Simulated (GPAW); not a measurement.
**Quasiparticle gap of MgSe (F-43m) in GPAW**

Aim: the G0W0 gap of MgSe (F-43m) on LDA, step by step.

Main program and level: GPAW 26.7.0; LDA and many-body steps on it, plane waves.

### 1. Set-up

The structure is cubic, space group F-43m (No. 216). Conventional cell: a = 5.938 Å, b = 5.938 Å, c = 5.938 Å, α = 90.00°, β = 90.00°, γ = 90.00°. Nearest to Mg lie 4 Se at 2.57 Å. Se has 4 Mg at 2.57 Å nearest. Farther neighbours and most contacts between anions are not listed.

The cell and positions are those that the Materials Project relaxed with its own functionals (PBE, PBE+U or r2SCAN), kept fixed. This is not the form that MgSe usually takes at ambient conditions.

### 2. Ground state

This step: GPAW 26.7.0; DFT, LDA, plane waves, PAW.

The ground-state density comes first.

File run.py:

```python
import json
import numpy as np
from gpaw.mpi import world
from ase import Atoms
from gpaw import GPAW, PW, FermiDirac

atoms = Atoms(['Mg', 'Se'],
    cell=[[0.0000000000, 2.9689276942, 2.9689276942],
      [2.9689276942, 0.0000000000, 2.9689276942],
      [2.9689276942, 2.9689276942, 0.0000000000]],
    scaled_positions=[[0.0000000000, 0.0000000000, 0.0000000000],
      [0.2500000000, 0.2500000000, 0.2500000000]],
    pbc=(True, True, True))
calc = GPAW(mode=PW(450),
    xc='LDA',
    kpts={'size': (8, 8, 8), 'gamma': True},
    occupations=FermiDirac(0.001),
    nbands=-7,
    convergence={'density': 1e-6, 'bands': -3},
    maxiter=100,
    txt='gs.txt')
atoms.calc = calc
res = {'energy': atoms.get_potential_energy()}
kpts = calc.get_ibz_k_points()
res['kpts'] = kpts
res['eigenvalues'] = [calc.get_eigenvalues(kpt=k) for k in range(len(kpts))]
res['n_electrons'] = calc.get_number_of_electrons()
calc.write('gs.gpw')

if world.rank == 0:
    with open('result.json', 'w') as f:
        json.dump(res, f, default=lambda x: x.tolist())
```

Started as:

```console
$ mpirun -n 4 gpaw python run.py
```

Numbers of over 12 decimals in the logs are rounded to 6 here.

The log of the run:

```text
__  _  _
 | _ |_)|_||  |
 |__||  | ||/\| - 26.7.0

Input parameters:
  mode=PW(ecut=450.000000),
  convergence={'density': 1e-06, 'bands': -3},
  kpts=MonkhorstPack(size=(8, 8, 8), gamma=True),
  maxiter=100,
  nbands=-7,
  occupations=Occupations(name='fermi-dirac', width=0.001, fixmagmom=False),
  xc=XC(name='LDA')
  [... matrices ...]
Diagonalizing LCAO Hamiltonian
Converting LCAO to pw mode

           Se

       Mg

Atoms  # Å, Bohr magnetons
|   | symbol |        x |        y |        z |    initial magnetic moments |
| 0 |     Mg | 0.000000 | 0.000000 | 0.000000 | ( 0.0000,  0.0000,  0.0000) |
| 1 |     Se | 1.484464 | 1.484464 | 1.484464 | ( 0.0000,  0.0000,  0.0000) |

Unit cell  # Å
| periodic |        x |        y |        z |  lengths |    angles |
|      yes | 0.000000 | 2.968928 | 2.968928 | 4.198698 | 60.000000 |
|      yes | 2.968928 | 0.000000 | 2.968928 | 4.198698 | 60.000000 |
|      yes | 2.968928 | 2.968928 | 0.000000 | 4.198698 | 60.000000 |

Number of symmetries: 24
Symmetry operations  # r_c * U_cc + t_c -> r_c
|    | kind |            matrix            |
|  0 |  E   |  1, 0, 0,  0, 1, 0,  0, 0, 1 |
|  1 |  σ   |  1, 0, 0,  0, 0, 1,  0, 1, 0 |
|  2 |  σ   |  1, 0,-1,  0, 1,-1,  0, 0,-1 |
|  3 |  C3  |  1, 0,-1,  0, 0,-1,  0, 1,-1 |
|  4 |  C3  |  1,-1, 0,  0,-1, 1,  0,-1, 0 |
|  5 |  σ   |  1,-1, 0,  0,-1, 0,  0,-1, 1 |
|  6 |  σ   |  0, 1, 0,  1, 0, 0,  0, 0, 1 |
|  7 |  C3  |  0, 1, 0,  0, 0, 1,  1, 0, 0 |
|  8 |  C2  |  0, 1,-1,  1, 0,-1,  0, 0,-1 |
|  9 |  S4  |  0, 1,-1,  0, 0,-1,  1, 0,-1 |
| 10 |  C3  |  0, 0, 1,  1, 0, 0,  0, 1, 0 |
| 11 |  σ   |  0, 0, 1,  0, 1, 0,  1, 0, 0 |
| 12 |  S4  |  0, 0,-1,  1, 0,-1,  0, 1,-1 |
| 13 |  C3  |  0, 0,-1,  0, 1,-1,  1, 0,-1 |
| 14 |  S4  |  0,-1, 1,  1,-1, 0,  0,-1, 0 |
| 15 |  C2  |  0,-1, 1,  0,-1, 0,  1,-1, 0 |
| 16 |  C3  |  0,-1, 0,  1,-1, 0,  0,-1, 1 |
| 17 |  S4  |  0,-1, 0,  0,-1, 1,  1,-1, 0 |
| 18 |  S4  | -1, 1, 0, -1, 0, 1, -1, 0, 0 |
| 19 |  C3  | -1, 1, 0, -1, 0, 0, -1, 0, 1 |
| 20 |  C3  | -1, 0, 1, -1, 1, 0, -1, 0, 0 |
| 21 |  S4  | -1, 0, 1, -1, 0, 0, -1, 1, 0 |
| 22 |  σ   | -1, 0, 0, -1, 1, 0, -1, 0, 1 |
| 23 |  C2  | -1, 0, 0, -1, 0, 1, -1, 1, 0 |

BZ-sampling:
  Number of BZ points: 512
  Number of IBZ points: 29

  Monkhorst-Pack size: [8, 8, 8]
  Monkhorst-Pack shift: [0.0625, 0.0625, 0.0625]

K-points  # in reciprocal-cell coordinates
|     |                                coordinates |     weight |
|   0 | (  0.00000000,   0.00000000,   0.00000000) | 0.00195312 |
|   1 | (  0.12500000,   0.12500000,   0.00000000) | 0.01171875 |
|   2 | (  0.12500000,   0.12500000,   0.12500000) | 0.01562500 |
|   3 | (  0.25000000,   0.12500000,   0.12500000) | 0.02343750 |
|   4 | (  0.25000000,   0.25000000,   0.00000000) | 0.01171875 |
|   5 | (  0.25000000,   0.25000000,   0.12500000) | 0.04687500 |
|   6 | (  0.25000000,   0.25000000,   0.25000000) | 0.01562500 |
|   7 | (  0.37500000,   0.25000000,  -0.37500000) | 0.04687500 |
|   8 | (  0.37500000,   0.25000000,   0.12500000) | 0.04687500 |
|   9 | (  0.37500000,   0.25000000,   0.25000000) | 0.04687500 |
| ... |                                            |            |
|  28 | (  0.50000000,   0.50000000,   0.50000000) | 0.00781250 |

Plane wave coefficients: 1158
Cutoff: 450.000000 eV

Spin-components: 1 (collinear spins)
Bands:           15
Projectors:      10
Spin-degeneracy: 2
Datatype:        complex128

  Storage: CPU
  Wave functions: 7_927_440 bytes (1_981_860 per core)
  Projectors: 11_098_416 bytes (2_774_604 per core)
  [... matrices ...]
Parallelization:
  kpt:    4
  domain: 1
  band:   1

Density:
  Valence electrons: 16.0
  Components: 1
  Grid points: [21 21 21]
  Charge: 0.0  # |e|

Potential:
  Grid points: [21 21 21]

species:
  Mg:
    name:    Magnesium
    Z:       12.0
    valence: 10
    core:    2
    charge:  0.0  # [|e|]
    compensation charges:
      type: gauss
      rc: 0.33  # [Å]
      lmax: 2
    cutoffs:
      filter: 1.86  # [Å]
      core: 0.54  # [Å]
    projectors
    | kind |    occ | energy [eV] | rcut [Å] |
    |   2s |  2.000 |     -79.291 |    1.090 |
    |   3s |  2.000 |      -4.782 |    1.090 |
    |   2p |  6.000 |     -46.725 |    1.085 |
    |   3p |  0.000 |      -1.374 |    1.085 |
    |    d |        |       0.000 |    1.037 |

    Using partial waves for Mg as LCAO basis

  Se:
    name:    Selenium
    Z:       34.0
    valence: 6
    core:    28
    charge:  0.0  # [|e|]
    compensation charges:
      type: gauss
      rc: 0.27  # [Å]
      lmax: 2
    cutoffs:
      filter: 1.77  # [Å]
      core: 2.67  # [Å]
    projectors
    | kind |    occ | energy [eV] | rcut [Å] |
    |   4s |  2.000 |     -17.472 |    0.847 |
    |   4p |  4.000 |      -6.656 |    1.005 |
    |    s |        |       9.739 |    0.847 |
    |    p |        |      20.555 |    1.005 |
    |    d |        |       0.000 |    0.847 |

    Using partial waves for Se as LCAO basis

Reference energy: -71444.403657  # eV

eigensolver:
  PPCG
  Converge bands: -3
  niter=2

density mixing:
  MSR1-Mixer
  Pratt-step length: 0.05
  Maximum mixing coefficient: 0.75
  Old densities: 10
  SVD Regularization: 0.005
  Good broyden scale: 1.0
  Trust region scale: 1.0
  Backstep threshold: 4.0
  History deletion threshold: 6.0
  Fourier metric: weight=20.0, sigma=0.015

occupation numbers:
  Fermi-Dirac:
    width: 0.0010  # eV

poisson solver:
  ecut: 3600.000000  # eV

xc functional:
  name: None

Initialization done in: 0.881 s

convergence criteria:
- Maximum integral of absolute [dens]ity change: 1e-06 electrons / valence electron
- Maximum [total energy] change in last 3 cyles: 0.0005 eV / valence electron
- Maximum integral of absolute [eigenst]ate change: 4e-08 eV^2 / valence electron
maximum number of iterations: 100

SCF iterations
|iter     |     time |      energy | eigst |  dens |
|iter:   1|  |   -8.822614 | +0.74 |       |
|iter:   2|  |   -8.760518 | -0.36 | -1.12 |
|iter:   3|  |   -8.500653 | -1.47 | -1.16 |
|iter:   4|  |   -8.499776 | -3.28 | -1.80 |
|iter:   5|  |   -8.499754c| -4.08 | -2.26 |
|iter:   6|  |   -8.499758c| -5.67 | -3.42 |
|iter:   7|  |   -8.499759c| -6.71 | -3.85 |
|iter:   8|  |   -8.499759c| -7.51c| -4.90 |
|iter:   9|  |   -8.499759c| -7.98c| -5.64 |
|iter:  10|  |   -8.499759c| -8.45c| -6.13c|

Converged in 10 steps
SCF loop duration: 2.732 s (0.273 s/step)
Energy contributions relative to reference atoms: (reference = -71444.403657)
  [... matrices ...]
Energy contributions:
  Kinetic:           9.613692
  Coulomb:          -8.698741
  Zero:             -0.109094
  External:          0.000000
  Xc:               -9.305616
  Entropy:          -0.000000
  Spinorbit:         0.000000
  ----------------------------
  Free energy:      -8.499759
  Extrapolated:     -8.499759

dipole moment: (-11.825783, -11.825783, -11.825783)  # |e|*Ang

Fermi level: 2.582
Eigenvalues  # (at kpt = [0.000, 0.000, 0.000])
| band index |      eig [eV] | occ [0-2] |
|          0 |       -71.979 |     2.000 |
|          1 |       -39.422 |     2.000 |
|          2 |       -39.422 |     2.000 |
|          3 |       -39.422 |     2.000 |
|          4 |        -9.889 |     2.000 |
|          5 |         1.786 |     2.000 |
|          6 |         1.786 |     2.000 |
|          7 |         1.786 |     2.000 |
|          8 |         4.198 |     0.000 |
|          9 |         8.802 |     0.000 |
|         10 |         8.802 |     0.000 |
|         11 |         8.802 |     0.000 |
|         12 |        12.070 |     0.000 |
|         13 |        12.070 |     0.000 |
|         14 |        13.241 |     0.000 |

Gap: 2.412 eV
Transition (v -> c):
  (s=0, k=0, n=7, [0.00, 0.00, 0.00]) -> (s=0, k=0, n=8, [0.00, 0.00, 0.00])
No difference between direct/indirect transitions
# Writing to gs.gpw (mode='')
  [... matrices ...]
```

Run time: 5.4 s. Hardware: 4 MPI ranks of Arm Neoverse V1, shared host; peak memory 0.6 GiB.

This step gave:

- total energy: -8.500 eV
- gap: 2.412 eV
- k of the valence top: 0, 0, 0
- k of the conduction bottom: 0, 0, 0
- least direct gap: 2.412 eV

The gap is direct, at Γ.

### 3. Empty states on the mesh, 4×4×4 mesh, 176 bands

The sums over transitions need many empty states on a uniform mesh; this step solves for them.

File run.py:

```python
import json
import numpy as np
from gpaw.mpi import world
from gpaw import GPAW

calc = GPAW('gs.gpw').fixed_density(kpts={'size': (4, 4, 4), 'gamma': True},
    parallel={'domain': 1, 'band': 1},
    txt='nscf.txt')
calc.diagonalize_full_hamiltonian(nbands=176)
calc.write('full.gpw', mode='all')
res = {}
kpts = calc.get_ibz_k_points()
res['kpts'] = kpts
res['eigenvalues'] = [calc.get_eigenvalues(kpt=k) for k in range(len(kpts))]
res['n_electrons'] = calc.get_number_of_electrons()

if world.rank == 0:
    with open('result.json', 'w') as f:
        json.dump(res, f, default=lambda x: x.tolist())
```

Started as:

```console
$ mpirun -n 4 gpaw python run.py
```

The log of the run:

```text
Diagonalizing LCAO Hamiltonian
Converting LCAO to pw mode
convergence criteria:
- Maximum integral of absolute [eigenst]ate change: 4e-08 eV^2 / valence electron
maximum number of iterations: 100

SCF iterations
|iter     |     time |      energy | eigst |  dens |
|iter:   1|  |             | +0.75 |       |
|iter:   2|  |             | -0.38 |       |
|iter:   3|  |             | -1.67 |       |
|iter:   4|  |             | -3.44 |       |
|iter:   5|  |             | -4.67 |       |
|iter:   6|  |             | -6.10 |       |
|iter:   7|  |             | -7.06 |       |
|iter:   8|  |             | -7.90c|       |
SCF steps: 8
  __  _  _
 | _ |_)|_||  |
 |__||  | ||/\| - 26.7.0

Input parameters:
  mode=PW(ecut=450.000000),
  convergence={'density': 1e-06, 'bands': -3},
  gpts=array([21, 21, 21]),
  kpts=MonkhorstPack(size=(4, 4, 4), gamma=True),
  maxiter=100,
  nbands=15,
  occupations=Occupations(name='fermi-dirac', width=0.001, fixmagmom=False),
  parallel={'domain': 1, 'band': 1},
  xc=XC(name='LDA')
Matrix size: 1139x1139
# Writing to full.gpw (mode='all')
  [... matrices ...]

timing:  # [seconds]
  Total: 3.662  # ━━━━━━━━━━━━━━━━━━━━━━━━━━━━━━━━━━━━━━━━━━━━━━━━━━━━━━━━━━━
```

The job ended after 6.8 s (4 MPI ranks; peak memory 1 GiB; 27 s of CPU time).

This step gave:

```yaml
gap: 2.412 eV
k_of_the_valence_top: 0, 0, 0
k_of_the_conduction_bottom: 0, 0, 0
least_direct_gap: 2.412 eV
k_points_computed: 8
lowest_point_of_the_top_converged_band_above_the_valence_top: 118.6434 eV
```

On this mesh the gap is 2.412 eV.

### 4. Screening and self-energy, 4×4×4 mesh, 166 bands, screening to 125 eV

Now the one-shot GW correction: screening in the RPA, then the self-energy of the levels asked for.

This step: G0W0 on LDA, plane waves, PAW.

File run.py:

```python
import json
import numpy as np
from gpaw.mpi import world
from gpaw.response.g0w0 import G0W0

gw = G0W0('full.gpw',
    filename='gw',
    kpts=[0],
    bands=(6, 10),
    ecut=125,
    nbands=166,
    integrate_gamma='WS',
    ppa=True)
gw.calculate()
res = {mode: {k: v for k, v in r.items() if k != 'sigma_eskwn'}
       for mode, r in gw.all_results.items()}

if world.rank == 0:
    with open('result.json', 'w') as f:
        json.dump(res, f, default=lambda x: x.tolist())
```

Started as:

```console
$ mpirun -n 4 gpaw python run.py
```

The log of the run:

```text
Using integrator: PointIntegrator
FrequencyGridDescriptor(from 0.000+0.000j to 0.000+27.211j eV, 2 points)
Nonperiodic BCs:  [False False False]
Using integrator: PointIntegrator
FrequencyGridDescriptor(from 0.000+0.000j to 0.000+27.211j eV, 2 points)
Nonperiodic BCs:  [False False False]
  ___  _ _ _
 |   || | | |
 | | || | | |
 |__ ||_____|
 |___|

BZ k-points: Symmetries present (total): 24

  [... matrices ...]
64 k-points: 4 x 4 x 4 Monkhorst-Pack grid + [1/8,1/8,1/8]
8 k-points in the irreducible part of the Brillouin zone
       k-points in crystal coordinates                weights
   0:     0.00000000    0.00000000    0.00000000          1/64
   1:     0.25000000    0.25000000    0.00000000          6/64
   2:     0.25000000    0.25000000    0.25000000          8/64
   3:     0.50000000    0.25000000   -0.25000000          6/64
   4:     0.50000000    0.25000000    0.25000000         12/64
   5:     0.50000000    0.50000000    0.00000000          3/64
   6:     0.50000000    0.50000000    0.25000000         24/64
   7:     0.50000000    0.50000000    0.50000000          4/64

Distributing spins, k-points and bands (1 x 1 x 4) over 4 processes
Number of blocks: 1

Quasi particle states:
k-points (IBZ indices): [0]
Band range: (6, 10)
  [... matrices ...]
Computational parameters:
Plane wave cut-off: 125 eV
Number of bands: 166
Coulomb cutoff: None
Broadening: 0.1 eV

fxc modes: GW
Kernel: RPA
Using Godby-Needs plasmon-pole approximation:
  Fitting energy: i*E0, E0 = 1.000 Hartree
Summing all q:

Calculating screened Coulomb potential
No Coulomb truncation
FrequencyGridDescriptor(from 0.000+0.000j to 0.000+27.211j eV, 2 points)
Removing empty qpoint cache files...

Calculating chi0 body with:
    Ground state adapter containing:
    Number of spins: 1
    Number of kpoints: 64
    Number of irreducible kpoints: 8
    Number of completely occupied states: 8
    Number of partially occupied states: 8
    Occupied states memory: 1.130493 M / cpu

    Linear response parametrization:
    q_c: [0.0, 0.0, 0.0]
    Number of frequency points: 2
    Planewave cutoff: 125.0
    Number of bands: 166
    Number of planewaves: 169
    Broadening (eta): 1e-06
    comm.size: 4
    kncomm.size: 4
    blockcomm.size: 1

    Memory estimate of potentially large arrays:
        chi0_wGG: 0.871613 M / cpu
Integrating chi0 body.

Symmetries of q_c:
    Direct symmetries (Uq -> q): 24
    Indirect symmetries (TUq -> q): 24
In total 48 allowed symmetries.

  [... matrices ...]
8 groups of equivalent kpoints. 87.5% reduction.

Integral kind: response function
Integrating chi0 head and wings.

Symmetries of q_c:
    Direct symmetries (Uq -> q): 24
    Indirect symmetries (TUq -> q): 24
In total 48 allowed symmetries.

  [... matrices ...]
8 groups of equivalent kpoints. 87.5% reduction.

Integral kind: response function wings

Calculating chi0 body with:
    Ground state adapter containing:
    Number of spins: 1
    Number of kpoints: 64
    Number of irreducible kpoints: 8
    Number of completely occupied states: 8
    Number of partially occupied states: 8
    Occupied states memory: 1.130493 M / cpu

    Linear response parametrization:
[... the further q-points ...]

Results:
f:      Occupation numbers
eps:     KS-eigenvalues [eV]
vxc:     KS vxc [eV]
exx:     Exact exchange [eV]
sigma:   Self-energies [eV]
dsigma:  Self-energy derivatives
Z:       Renormalization factors
qp:      QP-energies [eV]

k-point 0 (0): (0.000, 0.000, 0.000)                GW
band       f     eps     vxc     exx   sigma  dsigma       Z      qp
                                                                   GW
   6   1.000   1.786 -14.868 -17.469   1.550  -0.267   0.789   0.958
   7   1.000   1.786 -14.868 -17.469   1.550  -0.267   0.789   0.958
   8   0.000   4.198 -11.057  -6.891  -3.263  -0.221   0.819   4.938
   9   0.000   8.802 -10.300  -5.319  -4.032  -0.239   0.807   9.569
```

The job ended after 29 s (4 MPI ranks; peak memory 1.1 GiB).

Numbers from this step:

```yaml
g0w0_gap_on_the_points_computed: 3.981 eV
least_direct_g0w0_gap_on_the_computed_points: 3.981 eV
z_at_the_valence_top: 0.7891
z_at_the_conduction_bottom: 0.8191
starting_gap_on_the_mesh: 2.412 eV
k_of_the_valence_top: 0, 0, 0
k_of_the_conduction_bottom: 0, 0, 0
```

The gap on the mesh goes from 2.41 eV to 3.98 eV, a correction of +1.57 eV.

Limits: finite bands, cutoff and mesh; no spin-orbit coupling; coarse k mesh. v1 is the top filled band, c1 the lowest empty one. The levels before and after the correction (eV, zero at the valence-band top of each column):

|  | conduction bottom | valence top |
| --- | --- | --- |
| Kohn-Sham | 2.41 | 0.00 |
| G0W0 | 3.98 | 0.00 |

|  | level | energy (eV) |
| --- | --- | --- |
| Kohn-Sham | Γ v2-v1 | 0.000 |
| Kohn-Sham | Γ c1 | 2.412 |
| Kohn-Sham | Γ c2 | 7.016 |
| G0W0 | Γ v2-v1 | 0.000 |
| G0W0 | Γ c1 | 3.981 |
| G0W0 | Γ c2 | 8.611 |

### 5. Where the time went

Times are wall times on 4 MPI ranks of Arm Neoverse V1, shared host, good to a factor of about two.

| step | time | share | memory (GiB) |
| --- | --- | --- | --- |
| ground state | 5.4 s | 13 % | 0.6 |
| empty states on the mesh | 6.8 s | 16 % | 1.0 |
| screening and self-energy | 29 s | 70 % | 1.1 |

### 6. Summary of results

```yaml
lda_gap: 2.41 eV, direct
g0w0_gap_on_the_mesh: 3.98 eV
gw_settings: 4×4×4 mesh, 166 bands, screening to 125 eV, Godby-Needs plasmon pole
known_limits: not at the basis limit; no spin-orbit coupling; coarse k mesh
```

In words: G0W0 moves the gap on the mesh from 2.41 eV to 3.98 eV (+1.57 eV), with Z of 0.79 and 0.82 at the edges. Only 1 of the mesh's irreducible points was corrected, so a valley elsewhere could overtake. The dearest step here is «screening and self-energy». Bands and cutoff are finite, so the gap is not at the basis limit. The miss can reach some tenths of an eV and take either sign; the mesh is an error of its own. These stock PAW sets were not made for GW; the filled d or f shell of Se lies in the frozen core, which bears on start and correction. In the G0W0 run levels were corrected at 1 k point alone, so a gap called «on the mesh» is the least over those, and an edge elsewhere would be missed. The 4×4×4 mesh is coarse for this cell, which bears on the long-range parts of exchange and screening. The many-body steps are scalar-relativistic: spin-orbit coupling is not in them.

[Paths, hosts, dates, memory and timing lines, banners, echoed tables and standing remarks are left out of the program output.]

[Logs are printed without paths, hosts, clocks, repeated set-up lines and the standing remarks that a program may print on its own settings, such as how far it seeks lower states.]

[Runs of the session that timed out or met a known fault of the program may be left out.]

[Hosts, paths, dates, database ids (printed as entryN), source tags and the programs' standing remarks are cut or masked in the printed files.]
